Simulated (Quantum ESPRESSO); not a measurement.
# HfS2 (P-3m1): modes at Γ and the response to a field, part 2 of 4

Aim: the zone-centre modes of HfS2 (P-3m1).

Quantum ESPRESSO 7.5; DFT LDA, scalar-relativistic, plane waves, PseudoDojo norm-conserving pseudopotentials.

So far. Step 2 (A probe with smearing): A gap of 1.1 eV opens on this mesh, so the crystal is taken as an insulator; the start stands at -4.7 GPa. The relaxed cell has a = 3.548, c = 5.672 Å (conventional setting).

**4. Relaxation**

A variable-cell run keeps the plane waves of its start, so its end shows a stress on a fresh basis; a second run from that cell removes it.

File relax.in:

```
 &control
    calculation='vc-relax',
    prefix='x',
    outdir='./tmp',
    pseudo_dir='./pseudo',
    tprnfor=.true.,
    tstress=.true.,
    forc_conv_thr=2.0d-05,
    etot_conv_thr=1.0d-07,
    nstep=40,
 /
 &system
    ibrav=4,
    celldm(1)=6.70558939,
    celldm(3)=1.59856269,
    nat=3,
    ntyp=2,
    ecutwfc=50.0,
    occupations='fixed',
    nbnd=14,
 /
 &electrons
    conv_thr=1.0d-11,
    mixing_beta=0.7,
    electron_maxstep=100,
 /
 &ions
 /
 &cell
    press_conv_thr=0.2,
 /
ATOMIC_SPECIES
 Hf    178.4900  Hf.upf
 S      32.0600  S.upf
ATOMIC_POSITIONS crystal
 Hf     0.000000000   0.000000000   0.000000000
 S      0.666666667   0.333333333   0.745796245
 S      0.333333333   0.666666667   0.254203755
K_POINTS automatic
 9 9 4 0 0 0
```

Launch:

```sh
> OMP_NUM_THREADS=1 mpirun -n 4 pw.x -nk 4 -in relax.in > relax.out
```

Output:

```text
[banners, grids, parts of the stress and lines that vanish by symmetry left out]
[banner, memory and clock lines left out]
Program PWSCF v.7.5

[...]
kinetic-energy cutoff     =      50.0000  Ry
     charge density cutoff     =     200.0000  Ry
     scf convergence threshold =      1.0E-11
[...]
energy convergence thresh.=      1.0E-07
     force convergence thresh. =      2.0E-05
     press convergence thresh. =      2.0E-01
     Exchange-correlation= SLA  PW   NOGX NOGC
                           (   1   4   0   0   0   0   0)
[...]
12 Sym. Ops., with inversion, found
[...]
number of k points=    43
[...]
End of self-consistent calculation
[...]
highest occupied, lowest unoccupied level (ev):     8.2954    8.9440
!    total energy              =    -157.48250276 Ry
[...]
convergence has been achieved in  15 iterations
[...]
atom    1 type  1   force =     0.00000000    0.00000000    0.00000000
     atom    2 type  2   force =    -0.00000000   -0.00000000   -0.00000914
     atom    3 type  2   force =     0.00000000    0.00000000    0.00000914
     Total force =     0.000013     Total SCF correction =     0.000001
[...]
total   stress  (Ry/bohr**3)                   (kbar)     P=       -1.50
[...]
number of bfgs steps    =   0
[...]
CELL_PARAMETERS (alat=  6.70558939)
[...]
ATOMIC_POSITIONS (crystal)
Hf               0.0000000000        0.0000000000        0.0000000000
S                0.6666666670        0.3333333330        0.7457953926
S                0.3333333330        0.6666666670        0.2542046074
[...]
New effective cutoffs (rho, wfc):  200.01   50.02
[...]
End of self-consistent calculation
[...]
highest occupied, lowest unoccupied level (ev):     8.3064    8.9537
!    total energy              =    -157.48250511 Ry
[...]
convergence has been achieved in   8 iterations
[...]
atom    1 type  1   force =    -0.00000000    0.00000000   -0.00000000
     atom    2 type  2   force =    -0.00000000   -0.00000000   -0.00039620
     atom    3 type  2   force =     0.00000000    0.00000000    0.00039620
     Total force =     0.000560     Total SCF correction =     0.000005
[...]
total   stress  (Ry/bohr**3)                   (kbar)     P=       -0.63
[...]
number of bfgs steps    =   1
[...]
CELL_PARAMETERS (alat=  6.70558939)
[...]
ATOMIC_POSITIONS (crystal)
Hf              -0.0000000000        0.0000000000        0.0000000000
[...]
New effective cutoffs (rho, wfc):  200.11   50.06
[...]
End of self-consistent calculation
[...]
highest occupied, lowest unoccupied level (ev):     8.3188    8.9635
!    total energy              =    -157.48250657 Ry
[...]
convergence has been achieved in   9 iterations
[...]
atom    1 type  1   force =     0.00000000    0.00000000    0.00000000
     atom    2 type  2   force =    -0.00000000   -0.00000000   -0.00061728
     atom    3 type  2   force =     0.00000000   -0.00000000    0.00061728
     Total force =     0.000873     Total SCF correction =     0.000000
[...]
total   stress  (Ry/bohr**3)                   (kbar)     P=        0.03
[...]
number of bfgs steps    =   2
[...]
CELL_PARAMETERS (alat=  6.70558939)
[...]
ATOMIC_POSITIONS (crystal)
[...]
Total force =     0.000059     Total SCF correction =     0.000002
[...]
total   stress  (Ry/bohr**3)                   (kbar)     P=        0.20
[...]
number of bfgs steps    =   6
[...]
highest occupied, lowest unoccupied level (ev):     8.3786    9.0014
!    total energy              =    -157.48251264 Ry
[...]
convergence has been achieved in   9 iterations
[...]
Total force =     0.000172     Total SCF correction =     0.000001
[...]
total   stress  (Ry/bohr**3)                   (kbar)     P=        0.01
[...]
number of bfgs steps    =   7
[...]
highest occupied, lowest unoccupied level (ev):     8.3784    9.0013
!    total energy              =    -157.48251283 Ry
[...]
convergence has been achieved in   8 iterations
[...]
Total force =     0.000164     Total SCF correction =     0.000001
[...]
total   stress  (Ry/bohr**3)                   (kbar)     P=       -0.13
[...]
number of bfgs steps    =   8
[...]
New effective cutoffs (rho, wfc):  200.30   50.30
[...]
highest occupied, lowest unoccupied level (ev):     8.3787    9.0019
!    total energy              =    -157.48251289 Ry
[...]
convergence has been achieved in   5 iterations
[...]
atom    2 type  2   force =     0.00000000    0.00000000    0.00005408
     atom    3 type  2   force =    -0.00000000   -0.00000000   -0.00005408
     Total force =     0.000076     Total SCF correction =     0.000000
[...]
total   stress  (Ry/bohr**3)                   (kbar)     P=       -0.09
[...]
number of bfgs steps    =   9
[...]
CELL_PARAMETERS (alat=  6.70558939)
[...]
ATOMIC_POSITIONS (crystal)
[...]
New effective cutoffs (rho, wfc):  200.32   50.31
[...]
End of self-consistent calculation
[...]
highest occupied, lowest unoccupied level (ev):     8.3796    9.0028
!    total energy              =    -157.48251290 Ry
[...]
convergence has been achieved in   8 iterations
[...]
atom    1 type  1   force =     0.00000000   -0.00000000   -0.00000000
     atom    2 type  2   force =    -0.00000000   -0.00000000    0.00000838
     atom    3 type  2   force =    -0.00000000   -0.00000000   -0.00000838
     Total force =     0.000012     Total SCF correction =     0.000001
[...]
total   stress  (Ry/bohr**3)                   (kbar)     P=       -0.02
[...]
bfgs converged in  11 scf cycles and  10 bfgs steps
[...]
End of BFGS Geometry Optimization
     Final enthalpy           =    -157.4825129037 Ry
     File ./tmp/x.bfgs deleted, as requested
[...]
CELL_PARAMETERS (alat=  6.70558939)
[...]
ATOMIC_POSITIONS (crystal)
[...]
S                0.6666666670        0.3333333330        0.7449117634
S                0.3333333330        0.6666666670        0.2550882366
[...]
Final scf calculation at the relaxed structure.
[...]
kinetic-energy cutoff     =      50.0000  Ry
     charge density cutoff     =     200.0000  Ry
     scf convergence threshold =      1.0E-13
[...]
press convergence thresh. =      2.0E-01
     Exchange-correlation= SLA  PW   NOGX NOGC
                           (   1   4   0   0   0   0   0)
[...]
12 Sym. Ops., with inversion, found
[...]
number of k points=    43
[...]
End of self-consistent calculation
[...]
highest occupied, lowest unoccupied level (ev):     8.3796    9.0028
!    total energy              =    -157.48249013 Ry
[...]
convergence has been achieved in  17 iterations
[...]
atom    1 type  1   force =    -0.00000000    0.00000000   -0.00000000
     atom    2 type  2   force =     0.00000000    0.00000000    0.00000732
     atom    3 type  2   force =    -0.00000000   -0.00000000   -0.00000732
     Total force =     0.000010     Total SCF correction =     0.000000
[...]
total   stress  (Ry/bohr**3)                   (kbar)     P=       -0.11
[...]
XML data file, charge density, pseudopotentials, collected wavefunctions
```

The job ended after 70 s (4 MPI ranks of Arm Neoverse V2, shared host; 4.7 min of CPU time).

The steps of the relaxation:

| step | energy less that of the first step (eV) | largest force (eV/Å) | pressure (GPa) | volume (Å³) |
| --- | --- | --- | --- | --- |
| 1 | 0.0000 | 0.0002 | -0.15 | 61.85 |
| 2 | 0.0000 | 0.0102 | -0.06 | 61.81 |
| 3 | -0.0001 | 0.0159 | 0.00 | 61.76 |
| 4 | -0.0001 | 0.0170 | 0.05 | 61.70 |
| 5 | -0.0001 | 0.0141 | 0.06 | 61.66 |
| 6 | -0.0001 | 0.0064 | 0.05 | 61.61 |
| 7 | -0.0001 | 0.0011 | 0.02 | 61.58 |
| 8 | -0.0001 | 0.0031 | 0.00 | 61.58 |
| 9 | -0.0001 | 0.0030 | -0.01 | 61.59 |
| 10 | -0.0001 | 0.0014 | -0.01 | 61.59 |
| 11 | -0.0001 | 0.0002 | 0.00 | 61.59 |
| 12 | 0.0002 | 0.0002 | -0.01 | 61.59 |

```csv
"conventional cell, symmetrised",before,after,change
a (Å),3.548,3.546,-0.1 %
b (Å),3.548,3.546,-0.1 %
c (Å),5.672,5.655,-0.3 %
volume (Å³/atom),20.62,20.53,-0.4 %
```

The relaxed structure:

```cif
data_structure
_symmetry_space_group_name_H-M 'P 1'
_symmetry_Int_Tables_number 1
_cell_length_a 3.5463
_cell_length_b 3.5463
_cell_length_c 5.6546
_cell_angle_alpha 90.000
_cell_angle_beta 90.000
_cell_angle_gamma 120.000
_cell_volume 61.59
loop_
_atom_site_label
_atom_site_type_symbol
_atom_site_fract_x
_atom_site_fract_y
_atom_site_fract_z
_atom_site_occupancy
Hf1 Hf 0.00000 0.00000 0.00000 1
S2 S 0.66667 0.33333 0.74491 1
S3 S 0.33333 0.66667 0.25509 1
```

The last row of the table of steps is pw.x's closing run on a basis chosen anew for the final cell, so its energy can jump.

Numbers from this step:

| Item | Value |
| --- | --- |
| volume per atom | 20.53 Å³ |
| pressure | -0.01100 GPa |
| gap on the k-mesh | 0.6232 eV |

The volume changes by -0.4 % from the cell with which this run began.

**5. Ground state**

The response is built on this ground state, so it is converged far tighter than an energy would need. With a gap, occupations are fixed, which also allows the response to an electric field.

File scf.in:

```
 &control
    calculation='scf',
    prefix='x',
    outdir='./tmp',
    pseudo_dir='./pseudo',
    tprnfor=.true.,
    tstress=.true.,
 /
 &system
    ibrav=4,
    celldm(1)=6.70162506,
    celldm(3)=1.5944829,
    nat=3,
    ntyp=2,
    ecutwfc=50.0,
    occupations='fixed',
    nbnd=14,
 /
 &electrons
    conv_thr=1.0d-12,
    mixing_beta=0.7,
    electron_maxstep=100,
 /
ATOMIC_SPECIES
 Hf    178.4900  Hf.upf
 S      32.0600  S.upf
ATOMIC_POSITIONS crystal
 Hf     0.000000000   0.000000000   0.000000000
 S      0.666666667   0.333333333   0.744911763
 S      0.333333333   0.666666667   0.255088237
K_POINTS automatic
 9 9 4 0 0 0
```

Launch:

```sh
> OMP_NUM_THREADS=1 mpirun -n 4 pw.x -nk 4 -in scf.in > scf.out
```

Output:

```text
[banners, grids, parts of the stress and lines that vanish by symmetry left out]
[banner, memory and clock lines left out]
Program PWSCF v.7.5

[...]
kinetic-energy cutoff     =      50.0000  Ry
     charge density cutoff     =     200.0000  Ry
     scf convergence threshold =      1.0E-12
[...]
Exchange-correlation= SLA  PW   NOGX NOGC
                           (   1   4   0   0   0   0   0)
[...]
12 Sym. Ops., with inversion, found
[...]
number of k points=    43
[...]
End of self-consistent calculation
[...]
highest occupied, lowest unoccupied level (ev):     8.3796    9.0028
!    total energy              =    -157.48249013 Ry
[...]
convergence has been achieved in  15 iterations
[...]
atom    1 type  1   force =     0.00000000    0.00000000    0.00000000
     atom    2 type  2   force =     0.00000000    0.00000000    0.00000788
     atom    3 type  2   force =    -0.00000000   -0.00000000   -0.00000788
     Total force =     0.000011     Total SCF correction =     0.000001
[...]
total   stress  (Ry/bohr**3)                   (kbar)     P=       -0.11
[...]
XML data file, charge density, pseudopotentials, collected wavefunctions
```

Elapsed: 9.8 s, on 4 MPI ranks.

The cell stands at -0.011 GPa, close enough for phonons.

(Continued in part 3 of 4.)

[Host names and launcher messages were left out of these logs when they were recorded.]

[Logs are printed without paths, hosts, clocks, repeated set-up lines and the standing remarks that a program may print on its own settings, such as how far it seeks lower states.]

[Hosts, paths, dates, database ids (printed as entryN), source tags and the programs' standing remarks are cut or masked in the printed files.]
